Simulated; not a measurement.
# Simulated XPS, UPS and emission spectra of AlNi3, part 2 of 6

What would valence photoemission of AlNi3 look like, and what sets its shape?

DFT, PBE, plane-wave PAW, default files, scalar-relativistic (the session's first sound run).

So far: The starting structure; Self-consistent run, DOS and bands.

## (2) Self-consistent run, DOS and bands (continued)

Shapes are the site's partial DOS without matrix elements, which overweights lines from ligand s bands. Intensity against emission energy less the core level's binding energy, zero at the Fermi level; read off at these points; values in % of the unpolarised maximum:

```
emission energy less the core level's binding energy (eV)  Ni L-alpha  Al K-beta  Al L2,3
                                                  -11.500       0.345       1.25     1.05
                                                  -11.250       0.366       1.41     1.29
                                                  -11.000       0.390       1.64     1.67
                                                  -10.750       0.416       1.94     2.38
                                                  -10.500       0.446       2.41     4.12
                                                  -10.250       0.481       3.14     8.05
                                                  -10.000       0.521       4.25     14.2
                                                   -9.750       0.567       5.77     20.7
                                                   -9.500       0.620       7.62     26.8
                                                   -9.250       0.681       9.72     32.5
                                                   -9.000       0.754       12.0     38.2
                                                   -8.750       0.841       14.3     44.3
                                                   -8.500       0.944       16.7     51.0
                                                   -8.250        1.07       19.1     59.2
                                                   -8.000        1.22       21.4     69.7
                                                   -7.750        1.41       23.5     81.4
                                                   -7.500        1.63       25.5     89.3
                                                   -7.250        1.89       27.6     91.6
                                                   -7.000        2.22       30.4     91.3
                                                   -6.750        2.64       34.3     91.8
                                                   -6.500        3.18       39.0     94.6
                                                   -6.250        3.83       43.7     99.0
                                                   -6.125        4.18       45.9     99.8
                                                   -6.000        4.53       48.1     96.2
                                                   -5.750        5.23       53.4     73.8
                                                   -5.500        6.17       60.6     50.2
                                                   -5.250        7.72       69.6     46.4
                                                   -5.000        10.1       77.5     55.2
                                                   -4.750        13.2       81.7     65.5
                                                   -4.500        16.9       82.6     67.8
                                                   -4.250        21.4       81.0     57.0
                                                   -4.000        27.0       77.1     39.8
                                                   -3.750        35.2       75.2     24.9
                                                   -3.500        46.6       82.1     14.7
                                                   -3.250        58.1       94.5     10.8
                                                   -3.000        65.2       99.8     9.53
                                                   -2.750        68.6       94.9     8.38
                                                   -2.500        71.0       82.9     6.99
                                                   -2.250        73.0       66.4     5.50
                                                   -2.000        74.1       51.7     5.41
                                                   -1.750        75.6       41.6     7.10
                                                   -1.500        82.6       34.5     8.42
                                                   -1.250        94.3       30.1     8.55
                                                   -1.000        99.7       28.1     13.9
                                                   -0.750        91.8       27.0     37.3
                                                   -0.500        74.7       24.5     68.7
                                                   -0.325        60.4       21.6     74.5
                                                   -0.250        54.0       19.9     69.7
                                                    0.000        34.0       13.8     38.3
                                                    0.250        19.4       8.27     10.0
                                                    0.500        11.3       5.06     1.37
                                                    0.750        7.45       3.54    0.425
                                                    1.000        5.40       2.76    0.330
                                                    1.250        4.17       2.28    0.287
```

Window up to 12.0 eV. Shell moments, by row:

```
element  shell  occupied states an atom  centre of occupied part (eV)  rms width of occupied part (eV)  centre up to the window's top (eV)  rms width up to the window's top (eV)
     Ni     4s                   0.7331                        -5.044                            2.628                               1.719                                  6.553
     Ni    4p*                   0.2084                        -2.224                            1.612                               7.426                                  4.085
     Ni     3d                    8.909                        -1.957                            1.237                              -1.491                                  1.994
     Al     3s                    1.148                        -5.757                            2.574                              -1.135                                  6.154
     Al     3p                    2.307                        -4.181                            1.993                               1.182                                  5.437
```

Shapes are the site's partial DOS without matrix elements, which overweights lines from ligand s bands. Emission peaks, by row:

```
      line  energy (eV)  height (%)
Ni L-alpha           -1         100
 Al K-beta        -4.55       82.66
 Al K-beta           -3         100
   Al L2,3        -6.15         100
   Al L2,3        -4.55       68.64
   Al L2,3        -0.35       75.33
```

The broadened DOS, unweighted empty DOS has structure finer than the step of the table below, so its rows give means over 0.5 eV, whole bins alone (the curve runs from -0.925 to 11.3 eV). Peaks (eV: height): 0.17: 1.75, 1.38: 1.78, 4.88: 1.42, 7.78: 1.55, 10.88: 1.61.

Table of broadened DOS, unweighted empty DOS by E, zero at the Fermi level; means over each step:

```
E (eV)  broadened DOS, unweighted empty DOS (states/eV/cell)
  -0.5                                                0.0984
   0.0                                                  1.24
   0.5                                                  1.23
   1.0                                                  1.39
   1.5                                                  1.66
   2.0                                                  1.26
   2.5                                                  1.00
   3.0                                                 0.800
   3.5                                                 0.650
   4.0                                                 0.775
   4.5                                                  1.21
   5.0                                                  1.39
   5.5                                                  1.24
   6.0                                                  1.10
   6.5                                                  1.13
   7.0                                                  1.25
   7.5                                                  1.40
   8.0                                                  1.51
   8.5                                                  1.49
   9.0                                                  1.26
   9.5                                                  1.35
  10.0                                                  1.53
  10.5                                                  1.57
  11.0                                                  1.51
```

Spin density in the ac plane at fractional y = 0.000, with atoms of Ni and Al within 0.2 Å of it.

Ten even steps from '_' (-0.03 × 1e-1 e/Å³) to '@' (9.50 × 1e-1 e/Å³), each cell a mean:
```
____________________________
____________________________
____________________________
____________________________
____________________________
____________::==..__________
__________..++@@==__________
____________--++::__________
______________..____________
____________________________
____________________________
____________________________
____________________________
____________________________
```
Columns run along a (3.5 Å), rows up along c (3.5 Å). Atoms in or near the plane, at fractional coordinates: Ni at (0.50, 0.50), Al at (0.00, 0.00).

Electrostatic potential energy in the ac plane at fractional y = 0.000, with atoms of Ni and Al within 0.2 Å of it. With pseudopotentials it is smooth inside the atoms' cores, unlike the true potential.

Ten even steps from '_' (-47 eV) to '@' (19 eV), each cell a mean:
```
%%%%####%%@@@@@@@@@@%%####%%
######%%@@@@@@@@@@@@%%######
######%%@@@@@@@@@@@@@@%%####
%%%%@@@@@@%%****##%%@@@@%%%%
@@@@@@@@##++::::--++%%@@@@@@
@@@@@@%%**::______--##@@@@@@
@@@@@@%%++..______::**@@@@@@
@@@@@@%%++::______::**@@@@@@
@@@@@@@@##==::..::++%%@@@@@@
%%%%@@@@%%##++++**##@@@@@@%%
####%%%%@@@@%%%%%%@@@@%%%%##
######%%@@@@@@@@@@@@@@######
%%%%####%%@@@@@@@@@@%%####%%
@@%%####%%@@@@@@@@@@%%####%%
```
Columns run along a (3.5 Å; values clipped at the 3rd and 97th percentile), rows up along c (3.5 Å). Atoms in or near the plane, at fractional coordinates: Ni at (0.50, 0.50), Al at (0.00, 0.00).

Valence density in the ac plane at fractional y = 0.000, with atoms of Ni and Al within 0.2 Å of it. It is the smooth field of the valence electrons, not physical close to the nuclei.

Ten steps, logarithmic in the rise over the least value, from '_' (0 e/Å³) to '@' (53 e/Å³), each cell a mean:
```
____________________________
____________________________
______________..____________
________....::::::....______
________..--++++++--..______
______..::++##%%##++::______
______..--**@@@@%%++::..____
______..--++%%@@##++::______
______..::--++**++--..______
________..::----::....______
__________........__________
____________________________
____________________________
____________________________
```
Columns run along a (3.5 Å), rows up along c (3.5 Å). Atoms in or near the plane, at fractional coordinates: Ni at (0.50, 0.50), Al at (0.00, 0.00).

The spectra weight each projected shell by its atomic cross section (Dirac–Hartree–Slater) and angular factor, for linear light with the analyser at 0° from the polarisation. Broadening, on top of any smearing of the DOS itself: a Gaussian of 0.35 eV and a Lorentzian of 0.2 eV plus 0.03 times the binding energy (full widths), Fermi edge at 300 K. Curves are cut 10 eV under the photon energy, above any shell that the free atom's threshold puts out of reach, or at the lower edge of the window: 11.2 eV at 21.2 eV, 11.8 eV at 100 eV, 11.8 eV at 1486.7 eV and 11.8 eV at 5950 eV. A star in tables and legends marks shells that hold the states left over by the projection (1.7 % of the filled ones), a stand-in for orbitals that the files don't project on. Dipole terms alone, which is rough above 3 keV; no background, satellites or final-state effects.

How the area divides among the shells (%):

```
shell  21.2 eV  100 eV  1486.7 eV  5950 eV
Ni 4s      1.6     0.5        6.1     44.7
Ni 3d     92.2    98.4       90.0     41.9
Al 3s      3.9     0.5        3.1     12.2
```

At this lattice the functional leaves a pressure of 7.3 GPa, which widens the bands against the functional's own equilibrium. At the Fermi level the DOS is 3.24 states/eV a cell, and on the broadened curves Ni 3d holds 85 % of the total there.

Measured cost of this study's runs, whether or not they are used above (AlNi3, 4 atoms, k-mesh 10×10×10, dense mesh 18×18×18), all on 2 threads of AMD EPYC 9R45 (Zen 5), shared host:

| run | level | cutoff | runs | wall time |
| --- | --- | --- | --- | --- |
| SCF, bands and DOS | PBE, spin-polarised | 420 eV | 2 | 11 to 24 s each |
| SCF, bands and DOS | LDA, spin-polarised | 420 eV | 1 | 12 s |
| SCF, bands and DOS | r2SCAN, spin-polarised | 500 eV | 1 | 23 s |
| SCF, bands and DOS | PBE | 420 eV | 1 | 4.9 s |
| SCF, bands and DOS | PBE, spin-polarised | 1400 eV | 1 | 52 s |
| SCF and DOS (altered settings) | PBE, spin-polarised | 420 eV | 1 | 9.5 s |

(Continued in part 3 of 6.)

[Logs are printed without paths, hosts, clocks, repeated set-up lines and the standing remarks that a program may print on its own settings, such as how far it seeks lower states.]

[Hosts, paths, dates, database ids (printed as entryN), source tags and the programs' standing remarks are cut or masked in the printed files.]

[Maps of the electrostatic potential energy from the program leave out the sawtooth potential of an applied field or a dipole correction, so their vacuum need not be flat; work functions include it.]

[Peak lists hold at most the 14 tallest peaks of each spectrum; further lines can be left out.]
